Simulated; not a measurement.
**H_i (bond centre, by O) in NbPO5 (P4/nmm), charge +1**

Wanted: the geometry of H_i (bond centre, by O) at charge +1 in NbPO5 (P4/nmm), and the states that it brings. We take a cell of 56 host atoms with 1 H put in.

Main program and level: unnamed code; plane-wave PAW DFT, PBEsol; relaxation and single points of a defect supercell at fixed charge in a uniform background.

## (1) The starting structure

The cell holds 57 atoms: 8 Nb, 8 P, 40 O and 1 H. Cell: a = 9.119 Å, b = 9.119 Å, c = 8.146 Å, α = 90.0°, β = 90.0°, γ = 90.0°. It derives from NbPO5 (space group P4/nmm). Nearest the centre at fractional (0.250, 0.250, 0.494): H57 at 0.00 Å, Nb3 at 0.85 Å, O41 at 0.92 Å, O9 at 2.26 Å, O19 at 2.26 Å, O17 at 2.26 Å, O11 at 2.26 Å, O13 at 3.16 Å. The cell carries charge +1.

Coordinates:

```xyz
57
Lattice="6.4483 6.4483 0.0000 -6.4483 6.4483 0.0000 0.0000 0.0000 8.1461" Properties=species:S:1:pos:R:3 pbc="T T T"
Nb   -3.2242    6.4483    0.9018
Nb    3.2242    6.4483    0.9018
Nb    0.0000    3.2242    3.1712
Nb    0.0000    9.6725    3.1712
P     0.0000    0.0000    2.0365
P     0.0000    6.4483    2.0365
P    -3.2242    3.2242    2.0365
P     3.2242    3.2242    2.0365
O     0.0000    5.1904    2.9175
O     0.0000   11.6387    2.9175
O     0.0000    1.2580    2.9175
O     0.0000    7.7063    2.9175
O     0.0000    3.2242    0.8671
O     0.0000    9.6725    0.8671
O    -3.2242    6.4483    3.2059
O     3.2242    6.4483    3.2059
O    -1.9662    3.2242    2.9175
O    -1.9662    9.6725    2.9175
O     1.9662    3.2242    2.9175
O     1.9662    9.6725    2.9175
O    -5.1904    6.4483    1.1555
O     1.2580    6.4483    1.1555
O    -3.2242    8.4145    1.1555
O     3.2242    8.4145    1.1555
O    -3.2242    4.4821    1.1555
O     3.2242    4.4821    1.1555
O    -1.2580    6.4483    1.1555
O     5.1904    6.4483    1.1555
Nb   -3.2242    6.4483    4.9749
Nb    3.2242    6.4483    4.9749
Nb    0.0000    3.2242    7.2443
Nb    0.0000    9.6725    7.2443
P     0.0000    0.0000    6.1096
P     0.0000    6.4483    6.1096
P    -3.2242    3.2242    6.1096
P     3.2242    3.2242    6.1096
O     0.0000    5.1904    6.9906
O     0.0000   11.6387    6.9906
O     0.0000    1.2580    6.9906
O     0.0000    7.7063    6.9906
O     0.0000    3.2242    4.9402
O     0.0000    9.6725    4.9402
O    -3.2242    6.4483    7.2789
O     3.2242    6.4483    7.2789
O    -1.9662    3.2242    6.9906
O    -1.9662    9.6725    6.9906
O     1.9662    3.2242    6.9906
O     1.9662    9.6725    6.9906
O    -5.1904    6.4483    5.2285
O     1.2580    6.4483    5.2285
O    -3.2242    8.4145    5.2285
O     3.2242    8.4145    5.2285
O    -3.2242    4.4821    5.2285
O     3.2242    4.4821    5.2285
O    -1.2580    6.4483    5.2285
O     5.1904    6.4483    5.2285
H     0.0000    3.2242    4.0245
```

Screening for the image-charge correction: ε∞ = (4.22, 4.22, 4.06), ε0 = (14.19, 14.19, 7.81), from a response run on this crystal (DFPT, PBEsol) at that run's own cell.

The cell's shortest repeat is 8.1 Å.

## (2) Relaxation, PBEsol

Each atom starts 0.05 Å or so off its site in a random direction: a symmetric start keeps its symmetry, and would miss off-centre moves and Jahn–Teller distortions. Forces are taken at the zone centre alone. The cell holds 1 electron fewer than the neutral one, with a uniform background that keeps it neutral on the whole.

File qp1.relax_smeared/input.yaml:

```yaml
crystal:
  lattice:
    - [6.44834444, 6.44834444, 0.0]
    - [-6.44834444, 6.44834444, 0.0]
    - [0.0, 0.0, 4.07303913]
  atoms:
    - { symbol: Nb, position: [0.25, 0.75, 0.22141388] }
    - { symbol: Nb, position: [0.75, 0.25, 0.22141388] }
    - { symbol: Nb, position: [0.25, 0.25, 0.77858612] }
    - { symbol: Nb, position: [0.75, 0.75, 0.77858612] }
    - { symbol: P, position: [0.0, 0.0, 0.5] }
    - { symbol: P, position: [0.5, 0.5, 0.5] }
    - { symbol: P, position: [0.0, 0.5, 0.5] }
    - { symbol: P, position: [0.5, 0.0, 0.5] }
    - { symbol: O, position: [0.40245816, 0.40245816, 0.71630464] }
    - { symbol: O, position: [0.90245816, 0.90245816, 0.71630464] }
    - { symbol: O, position: [0.09754184, 0.09754184, 0.71630464] }
    - { symbol: O, position: [0.59754184, 0.59754184, 0.71630464] }
    - { symbol: O, position: [0.25, 0.25, 0.21289883] }
    - { symbol: O, position: [0.75, 0.75, 0.21289883] }
    - { symbol: O, position: [0.25, 0.75, 0.78710117] }
    - { symbol: O, position: [0.75, 0.25, 0.78710117] }
    - { symbol: O, position: [0.09754184, 0.40245816, 0.71630464] }
    - { symbol: O, position: [0.59754184, 0.90245816, 0.71630464] }
    - { symbol: O, position: [0.40245816, 0.09754184, 0.71630464] }
    - { symbol: O, position: [0.90245816, 0.59754184, 0.71630464] }
    - { symbol: O, position: [0.09754184, 0.90245816, 0.28369536] }
    - { symbol: O, position: [0.59754184, 0.40245816, 0.28369536] }
    - { symbol: O, position: [0.40245816, 0.90245816, 0.28369536] }
    - { symbol: O, position: [0.90245816, 0.40245816, 0.28369536] }
    - { symbol: O, position: [0.09754184, 0.59754184, 0.28369536] }
    - { symbol: O, position: [0.59754184, 0.09754184, 0.28369536] }
    - { symbol: O, position: [0.40245816, 0.59754184, 0.28369536] }
    - { symbol: O, position: [0.90245816, 0.09754184, 0.28369536] }
  supercell: [1, 1, 2]
  defects: [{ interstitial: { symbol: H, position: [0.25, 0.25, 0.494039] } }]
total_charge: 1
basis:
  ecutwfc: 340
  xc_grid: 2
hamiltonian:
  xc: pbesol
kpoints:
  mp_grid: { grid: [1, 1, 1] }
scf:
  occupations: { method: fermi_dirac, width: 0.01 }
  max_iter: 60
output:
  forces: true
  charged_corrections: { epsilon: [4.22, 4.22, 4.06], static_epsilon: [14.19, 14.19, 7.81] }
relax:
  f_tol: 0.01
  max_steps: 80
  random_displacement: { amplitude: 0.05, seed: 7 }
checkpoint:
  write: "../qp1.relax_smeared.run"
  compress: false
  write_wavefunctions: true
  write_every: 100000
```

The run is started by

```console
$ dft run input.yaml --threads 4 --pin off --max-ram 7536MiB --backend cpu --events-out ev --progress --plain --runs-dir out
```

Numbers of over 12 decimals in the logs are rounded to 6 here.

Output:

```text
[... repeated set-up lines and file paths are left out, and long positions are rounded to six places ...]
Warning: basis.ecutwfc = 340 eV is below the records' recommended 420 eV, and the density's cutoff is lower with it unless basis.ecutrho_ratio is high enough to keep the records' density cutoff: compare with a run at a higher cutoff
Engine: dft, aarch64-unknown-linux-gnu
Pseudopotentials: kind: paw
Pseudopotential: Nb, paw, valence charge 13, recommended cutoff 420 eV (normal), Nb.paw
Pseudopotential: P, paw, valence charge 5, recommended cutoff 420 eV (normal), P.paw
Pseudopotential: O, paw, valence charge 6, recommended cutoff 420 eV (normal), O.paw
Pseudopotential: H, paw, valence charge 1, recommended cutoff 420 eV (normal), H.paw
Functional definition: PBEsol
  exchange = pbesol_x
  correlation = pbesol_c
Crystal: 57 atoms, lattice volume = 677.447 Å³
Basis set: ecut = 340 eV, 9617 PW (Γ), exchange–correlation on 120×120×100 points (8 copies of the dense FFT grid, shifted against one another)
Bands: 249, of which v1, the nominal top of the filled ones, is band 192 counted from 1 (191 counted from 0)
Symmetry: 1 space group operations
k-points: 1
Non-local potential: Nb, projectors of the file, l = 0: 3, l = 1: 2, l = 2: 2, l = 3: 1
Non-local potential: P, projectors of the file, l = 0: 2, l = 1: 2, l = 2: 2
Non-local potential: O, projectors of the file, l = 0: 2, l = 1: 2, l = 2: 1
Non-local potential: H, projectors of the file, l = 0: 2, l = 1: 1
PAW form: soft (Blöchl's): semilocal exchange-correlation on the pseudo side does not see the compensation charge
PAW frozen core: Nb, regenerated for the run's functional, and the local potential with it (the file was generated under x = pbe(κ = 0.804, μ = 0.219515), c = pbe(β = 0.066725))
PAW frozen core: P, regenerated for the run's functional, and the local potential with it (the file was generated under x = pbe(κ = 0.804, μ = 0.219515), c = pbe(β = 0.066725))
PAW frozen core: O, regenerated for the run's functional, and the local potential with it (the file was generated under x = pbe(κ = 0.804, μ = 0.219515), c = pbe(β = 0.066725))
PAW one-centre angular grid: Nb, 590 points (default); XC on 64 Gauss nodes
PAW one-centre angular grid: P, 110 points (default); XC on 64 Gauss nodes
PAW one-centre angular grid: O, 110 points (default); XC on 64 Gauss nodes
PAW one-centre angular grid: H, 110 points (default); XC on 64 Gauss nodes
Initial density: superposition of atomic densities (neutral atoms scaled as one to the charged cell's electrons: chi_scale 0, normalization atom), corrected by the library's trained network
Initial wavefunctions: pseudopotential atomic-orbital guess
Functional: x = pbesol(κ = 0.804, μ = 0.123457), c = pbesol(β = 0.046)
SCF iter   1: F=—  HF=-64418.961785 eV  |F-HF|=—  |Δ(HF+E_count)|=         —  Δρ=1.81e-1  dr2=4.43e2  ethr=1.77e-3  ⟨swp⟩=8.0  Hψ=1343  notcnv=0  defer=35
preconditioner: auto → LDOS  [metal: Δε(μ)=0.007 eV  Ē_g=13.198 eV  σ=0.010 eV  W_gap=0.17  n_scr=162 (ndim 8)  ℏωp=25.4 eV  f_vac=0.088  D(μ)=97.03/eV (n_scr^D=1516)  β→1.0]
SCF iter   2: F=—  HF=-64373.477137 eV  |F-HF|=—  |Δ(HF+E_count)|=    4.55e1  Δρ=1.69e-1  dr2=9.98e1  ethr=1.77e-3  ⟨swp⟩=14.0  Hψ=1443  notcnv=0  defer=50
SCF iter   3: F=—  HF=-64354.598896 eV  |F-HF|=—  |Δ(HF+E_count)|=    1.89e1  Δρ=7.88e-2  dr2=2.94e1  ethr=1.77e-3  ⟨swp⟩=10.0  Hψ=783  notcnv=0  defer=51
SCF iter   4: F=—  HF=-64350.505408 eV  |F-HF|=—  |Δ(HF+E_count)|=    4.09e0  Δρ=2.90e-2  dr2=6.00e0  ethr=1.77e-3  ⟨swp⟩=7.0  Hψ=565  notcnv=0  defer=53
SCF iter   5: F=—  HF=-64349.880609 eV  |F-HF|=—  |Δ(HF+E_count)|=   6.25e-1  Δρ=1.61e-2  dr2=2.09e0  ethr=1.56e-3  ⟨swp⟩=7.0  Hψ=701  notcnv=0  defer=51
SCF iter   6: F=—  HF=-64349.595558 eV  |F-HF|=—  |Δ(HF+E_count)|=   2.85e-1  Δρ=6.80e-3  dr2=3.70e-1  ethr=5.44e-4  ⟨swp⟩=4.0  Hψ=450  notcnv=0  defer=53
SCF iter   7: F=—  HF=-64349.558749 eV  |F-HF|=—  |Δ(HF+E_count)|=   3.68e-2  Δρ=2.77e-3  dr2=6.60e-2  ethr=9.64e-5  ⟨swp⟩=5.0  Hψ=335  notcnv=0  defer=53
SCF iter   8: F=—  HF=-64349.563583 eV  |F-HF|=—  |Δ(HF+E_count)|=   4.83e-3  Δρ=1.95e-3  dr2=2.86e-2  ethr=1.72e-5  ⟨swp⟩=5.0  Hψ=419  notcnv=0  defer=53
SCF iter   9: F=—  HF=-64349.561453 eV  |F-HF|=—  |Δ(HF+E_count)|=   2.13e-3  Δρ=6.56e-4  dr2=3.01e-3  ethr=7.44e-6  ⟨swp⟩=3.0  Hψ=356  notcnv=0  defer=53
SCF iter  10: F=—  HF=-64349.562379 eV  |F-HF|=—  |Δ(HF+E_count)|=   9.26e-4  Δρ=3.84e-4  dr2=1.02e-3  ethr=7.84e-7  ⟨swp⟩=3.0  Hψ=353  notcnv=0  defer=53
SCF iter  11: F=—  HF=-64349.562709 eV  |F-HF|=—  |Δ(HF+E_count)|=   3.30e-4  Δρ=1.47e-4  dr2=1.44e-4  ethr=2.66e-7  ⟨swp⟩=2.0  Hψ=404  notcnv=0  defer=53
SCF iter  12: F=—  HF=-64349.562743 eV  |F-HF|=—  |Δ(HF+E_count)|=   3.35e-5  Δρ=6.05e-5  dr2=2.25e-5  ethr=3.74e-8  ⟨swp⟩=3.0  Hψ=352  notcnv=0  defer=53
SCF iter  13: F=—  HF=-64349.562756 eV  |F-HF|=—  |Δ(HF+E_count)|=   1.36e-5  Δρ=3.57e-5  dr2=9.06e-6  ethr=5.87e-9  ⟨swp⟩=3.0  Hψ=361  notcnv=0  defer=53
SCF iter  14: F=-64349.562757 eV  HF=-64349.562757 eV  |F-HF|=9.36e-8  |Δ(HF+E_count)|=   7.51e-7  Δρ=1.14e-5  dr2=7.85e-7  ethr=6.51e-10  ⟨swp⟩=4.0  Hψ=995  notcnv=0
SCF 1 converged in 14 iterations: F = -64349.562757 eV  dr2 = 7.85e-7
  greatest PAW one-centre occupation: 1.001 electrons in one spin orbital (limit 2), on the Nb atom at site 2 (counted from 0), in its partial waves of l = 1
relax step   1: F+E_penalty+E_count = -64349.56275688 eV  Δ(F+E_penalty+E_count) = +0.000e0 eV  max|allowed force component| = 8.348e1 eV/Å  Δτ_max = 0.0000 Å  (14 SCF iters, dr2 threshold 2.50e-6 eV, accepted)
[... the SCF cycles and remarks between the steps are left out from here to the last step ...]
relax step   2: F+E_penalty+E_count = -64365.32759897 eV  Δ(F+E_penalty+E_count) = -1.576e1 eV  max|allowed force component| = 1.588e1 eV/Å  Δτ_max = 0.1973 Å  (8 SCF iters, dr2 threshold 1.00e-4 eV, accepted)
relax step   3: F+E_penalty+E_count = -64368.26180615 eV  Δ(F+E_penalty+E_count) = -2.934e0 eV  max|allowed force component| = 7.905e0 eV/Å  Δτ_max = 0.1298 Å  (7 SCF iters, dr2 threshold 1.00e-4 eV, accepted)
relax step   4: F+E_penalty+E_count = -64370.17342546 eV  Δ(F+E_penalty+E_count) = -1.912e0 eV  max|allowed force component| = 5.291e0 eV/Å  Δτ_max = 0.2000 Å  (6 SCF iters, dr2 threshold 1.00e-4 eV, accepted)
relax step   5: F+E_penalty+E_count = -64371.44345718 eV  Δ(F+E_penalty+E_count) = -1.270e0 eV  max|allowed force component| = 3.484e0 eV/Å  Δτ_max = 0.1967 Å  (6 SCF iters, dr2 threshold 1.00e-4 eV, accepted)
[...]
relax step  33: F+E_penalty+E_count = -64373.73769136 eV  Δ(F+E_penalty+E_count) = -4.880e-3 eV  max|allowed force component| = 8.407e-2 eV/Å  Δτ_max = 0.0330 Å  (6 SCF iters, dr2 threshold 5.56e-6 eV, accepted)
relax step  34: F+E_penalty+E_count = -64373.74127994 eV  Δ(F+E_penalty+E_count) = -3.589e-3 eV  max|allowed force component| = 1.060e-1 eV/Å  Δτ_max = 0.0202 Å  (6 SCF iters, dr2 threshold 7.07e-6 eV, accepted)
relax step  35: F+E_penalty+E_count = -64373.74533507 eV  Δ(F+E_penalty+E_count) = -4.055e-3 eV  max|allowed force component| = 7.963e-2 eV/Å  Δτ_max = 0.0324 Å  (6 SCF iters, dr2 threshold 1.12e-5 eV, accepted)
relax step  36: F+E_penalty+E_count = -64373.74761405 eV  Δ(F+E_penalty+E_count) = -2.279e-3 eV  max|allowed force component| = 7.769e-2 eV/Å  Δτ_max = 0.0250 Å  (6 SCF iters, dr2 threshold 3.58e-6 eV, accepted)
relax step  37: F+E_penalty+E_count = -64373.74867137 eV  Δ(F+E_penalty+E_count) = -1.057e-3 eV  max|allowed force component| = 7.548e-2 eV/Å  Δτ_max = 0.0225 Å  (6 SCF iters, dr2 threshold 3.41e-6 eV, accepted)
relax step  38: F+E_penalty+E_count = -64373.74982699 eV  Δ(F+E_penalty+E_count) = -1.156e-3 eV  max|allowed force component| = 3.096e-2 eV/Å  Δτ_max = 0.0135 Å  (5 SCF iters, dr2 threshold 5.38e-6 eV, accepted)
relax step  39: F+E_penalty+E_count = -64373.75006265 eV  Δ(F+E_penalty+E_count) = -2.357e-4 eV  max|allowed force component| = 3.795e-2 eV/Å  Δτ_max = 0.0137 Å  (7 SCF iters, dr2 threshold 1.61e-7 eV, accepted)
relax step  40: F+E_penalty+E_count = -64373.75045273 eV  Δ(F+E_penalty+E_count) = -3.901e-4 eV  max|allowed force component| = 2.467e-2 eV/Å  Δτ_max = 0.0070 Å  (7 SCF iters, dr2 threshold 2.42e-7 eV, accepted)
relax step  41: F+E_penalty+E_count = -64373.75039961 eV  Δ(F+E_penalty+E_count) = +5.312e-5 eV  max|allowed force component| = 4.848e-2 eV/Å  Δτ_max = 0.0157 Å  (8 SCF iters, dr2 threshold 2.57e-7 eV, rejected (line search))
relax step  42: F+E_penalty+E_count = -64373.75045274 eV  Δ(F+E_penalty+E_count) = -1.148e-8 eV  max|allowed force component| = 2.469e-2 eV/Å  Δτ_max = 0.0000 Å  (8 SCF iters, accepted)
relax step  43: F+E_penalty+E_count = -64373.75040228 eV  Δ(F+E_penalty+E_count) = +5.046e-5 eV  max|allowed force component| = 4.823e-2 eV/Å  Δτ_max = 0.0155 Å  (7 SCF iters, dr2 threshold 2.58e-7 eV, rejected (line search))
SCF iter   1: F=—  HF=-64373.749488 eV  |F-HF|=—  |Δ(HF+E_count)|=         —  Δρ=4.20e-4  dr2=6.23e-4  ethr=1.69e-6  ⟨swp⟩=5.0  Hψ=597  notcnv=0  defer=49
SCF iter   2: F=—  HF=-64373.749396 eV  |F-HF|=—  |Δ(HF+E_count)|=   9.24e-5  Δρ=2.25e-4  dr2=1.90e-4  ethr=1.62e-7  ⟨swp⟩=2.0  Hψ=320  notcnv=0  defer=49
SCF iter   3: F=—  HF=-64373.749342 eV  |F-HF|=—  |Δ(HF+E_count)|=   5.31e-5  Δρ=1.31e-4  dr2=1.13e-4  ethr=4.95e-8  ⟨swp⟩=2.0  Hψ=356  notcnv=0  defer=49
SCF iter   4: F=—  HF=-64373.749340 eV  |F-HF|=—  |Δ(HF+E_count)|=   2.55e-6  Δρ=2.65e-5  dr2=4.48e-6  ethr=2.95e-8  ⟨swp⟩=2.0  Hψ=360  notcnv=0  defer=49
SCF iter   5: F=—  HF=-64373.750620 eV  |F-HF|=—  |Δ(HF+E_count)|=   1.28e-3  Δρ=1.61e-5  dr2=1.40e-6  ethr=1.17e-9  ⟨swp⟩=3.0  Hψ=481  notcnv=0  defer=49
SCF iter   6: F=—  HF=-64373.750620 eV  |F-HF|=—  |Δ(HF+E_count)|=   1.42e-7  Δρ=6.55e-6  dr2=2.61e-7  ethr=3.65e-10  ⟨swp⟩=2.0  Hψ=325  notcnv=0  defer=49
SCF iter   7: F=-64373.750620 eV  HF=-64373.750621 eV  |F-HF|=3.98e-8  |Δ(HF+E_count)|=   4.79e-8  Δρ=3.34e-6  dr2=8.18e-8  ethr=2.60e-11  ⟨swp⟩=5.0  Hψ=778  notcnv=0
SCF 44 converged in 7 iterations: F = -64373.750620 eV  dr2 = 8.18e-8
relax step  44: F+E_penalty+E_count = -64373.75062049 eV  Δ(F+E_penalty+E_count) = -1.677e-4 eV  max|allowed force component| = 7.805e-3 eV/Å  Δτ_max = 0.0076 Å  (7 SCF iters, accepted)
NSCF: frozen V_eff on 1 k-points
the band table was solved once a step of the walk had ended and its energy, with any forces and stress, was formed, with the checks that follow a solve (1089 applications of the Hamiltonian). They found nothing against the state; [...]
SCF converged after 7 iterations
Free energy (F): -64373.750620 eV
Harris-Foulkes:  -64373.750621 eV  (|F-HF|=3.98e-8)
Internal energy: -64373.750620 eV  (E = F + TS)
E sigma→0 (E₀):  -64373.750620 eV
Fermi energy:    7.140554 eV
--- Per-component energies (eV) ---
  E_band       = -2429.820887
  E_kinetic    = 10863.922084
  E_local      = -25736.006680  (includes V_loc(G=0)·N_el)
  E_nonlocal   = 3061.742001
  E_hartree    = 8836.037732
  E_xc         = -4813.557433
  E_vxc        = -5943.470960  (∫ρ·V_xc dr)
  E_paw        = -34657.395096  (= ΣΔE_a)
  E_vpaw       = -2348.241723  (= ΣTr[D̂ρ^β])
  E_aug_tail   = 0.157955  (compensation charges beyond the density's cutoff)
  E_ewald      = -21931.941140
  E_core_change = 3.289956  (= ΣΔE_core)
  E_smearing   = -0.000000  (= −TS)
  E_closure    = 0.000000  (closes the sum)
  E_deformation_potential = 14.318199  (in the stress; not in F)
  Σ components = -64373.750620   (vs F -64373.750620, Δ=0.00e0)
--- Forces (eV/Å), atoms counted from 1 ---
  atom   1  Nb     0.00089018    -0.00091214    -0.00073228
  atom   2  Nb     0.00026072    -0.00013367     0.00017924
  atom   3  Nb     0.00381991    -0.00276300     0.00296841
  [... 5 atoms left out ...]
  atom   9  O      0.00014751     0.00107489    -0.00111645
  [... 1 atom left out ...]
  atom  11  O      0.00031340     0.00011488     0.00082669
  [... 1 atom left out ...]
  atom  13  O     -0.00106244     0.00137709    -0.00249014
  [... 3 atoms left out ...]
  atom  17  O     -0.00344713     0.00030764    -0.00116059
  [... 1 atom left out ...]
  atom  19  O     -0.00262052     0.00095539     0.00244115
  [... 11 atoms left out ...]
  atom  31  Nb     0.00159417    -0.00130910     0.00273579
  [... 9 atoms left out ...]
  atom  41  O     -0.00090898    -0.00144908    -0.00379834
  [... 3 atoms left out ...]
  atom  45  O      0.00080533     0.00088971     0.00075289
  [... 11 atoms left out ...]
  atom  57  H      0.00020082     0.00299016     0.00100122
  max |Σ_I F_I| component: 1.56e-4 eV/Å
--- Charged-cell corrections in eV (Makov–Payne, q = +1.000 e, ε = [14.190, 14.190, 7.810]) ---
  F (periodic)     = -64373.750620  (uncorrected; the corrections below are reported, never added to it)
  E_corr1          = +0.197623  (monopole, q²α_M/2ε̄L, of the cell on which ε is isotropic)
  F Makov-Payne    = -64373.552997  (F + E_corr1; no measured alignment; for a localised charge, not one spread in a band: unchecked)
  no potential alignment in this run, which stands beside a crystal: run the host's input off dft write-host-input, and read the two finished runs by dft place-levels (neither reads a slab, a wire or a sheet, whose cell leaves a vacuum)
--- Band table (eV) ---
  k-point 0: bands = ["-49.5868", "-49.3958", "-48.9044", "-48.8861", [... 241 left out ...] "15.7645", "15.8026", "15.8143", "15.8366"]
--- Relaxed structure (44 steps of the walk, 42 accepted, 0 SCFs on fresh bases) ---
  F+E_penalty+E_count = -64373.75062049 eV   max|allowed force component| = 7.805e-3 eV/Å
  atoms:
    - { symbol: Nb, position: [0.250913, 0.750724, 0.107141] }
    - { symbol: Nb, position: [0.752243, 0.250865, 0.107164] }
    - { symbol: Nb, position: [0.256682, 0.252087, 0.365066] }
    [... 5 atoms left out ...]
    - { symbol: O, position: [0.399147, 0.408190, 0.356370] }
    [... 1 atom left out ...]
    - { symbol: O, position: [0.112528, 0.088661, 0.346566] }
    [... 1 atom left out ...]
    - { symbol: O, position: [0.242659, 0.249471, 0.111526] }
    [... 3 atoms left out ...]
    - { symbol: O, position: [0.095685, 0.397128, 0.347953] }
    [... 1 atom left out ...]
    - { symbol: O, position: [0.415028, 0.109777, 0.356805] }
    [... 11 atoms left out ...]
    - { symbol: Nb, position: [0.252063, 0.250211, 0.890819] }
    [... 9 atoms left out ...]
    - { symbol: O, position: [0.204617, 0.241069, 0.596145] }
    [... 3 atoms left out ...]
    - { symbol: O, position: [0.091326, 0.392908, 0.857618] }
    [... 11 atoms left out ...]
    - { symbol: H, position: [0.098910, 0.211716, 0.603935] }
```

Run time: 1.9 min. Hardware: 4 threads of Arm Neoverse V2, shared host; peak memory 0.75 GiB; 6.9 min of CPU time.

Relaxation path (22 of 44):

```tsv
step	energy less that of the first step (eV)	largest force component (eV/Å)
1	0.0000	83.4772
3	-18.6990	7.9054
5	-21.8807	3.4837
7	-23.0572	2.1630
9	-23.6549	1.1171
11	-23.8429	0.4416
13	-24.0189	1.1645
15	-24.1290	0.2502
17	-24.1350	0.1723
19	-24.1406	0.0448
21	-24.1440	0.0784
24	-24.1516	0.0701
26	-24.1555	0.0664
28	-24.1599	0.0394
30	-24.1642	0.0441
32	-24.1701	0.0746
34	-24.1785	0.1060
36	-24.1849	0.0777
38	-24.1871	0.0310
40	-24.1877	0.0247
42	-24.1877	0.0247
44	-24.1879	0.0078
```

Relaxation steps 41, 43 were tried and not accepted.

The atoms that moved most (Å, from the sites as typed, ahead of the random displacement, the mean shift of all atoms taken out):

```tsv
atom	dx	dy	dz	length
H57	-0.732	-1.214	0.898	1.678
O41	-0.239	-0.343	-0.082	0.426
O56	0.063	0.303	0.003	0.309
Nb3	0.026	0.064	-0.195	0.207
O11	0.150	0.047	-0.092	0.182
O39	0.169	0.023	0.062	0.182
O43	0.114	0.133	0.001	0.175
O54	0.165	0.049	0.017	0.173
```

The largest force component ends at 0.0078 eV/Å, within the tolerance of 0.01 eV/Å. The energy fell by 24.19 eV, counted from the randomly displaced start.

Neighbours of H57 at the end:

```tsv
atom	distance (Å)
O41	1.002
O56	1.796
O11	2.381
O39	2.425
P33	2.437
Nb3	2.448
O52	2.605
O45	2.647
O17	2.685
```

(Continued in part 2 of 2.)

[Logs are printed without paths, hosts, clocks, repeated set-up lines and the standing remarks that a program may print on its own settings, such as how far it seeks lower states.]

[Hosts, paths, dates, database ids (printed as entryN), source tags and the programs' standing remarks are cut or masked in the printed files.]

[A defect's name tells the site on which it was built; relaxed atoms can leave that site.]

[For some hosts the program warned that the k-mesh of the response run may be too coarse for force constants and the static dielectric constant; such warnings are not shown here.]
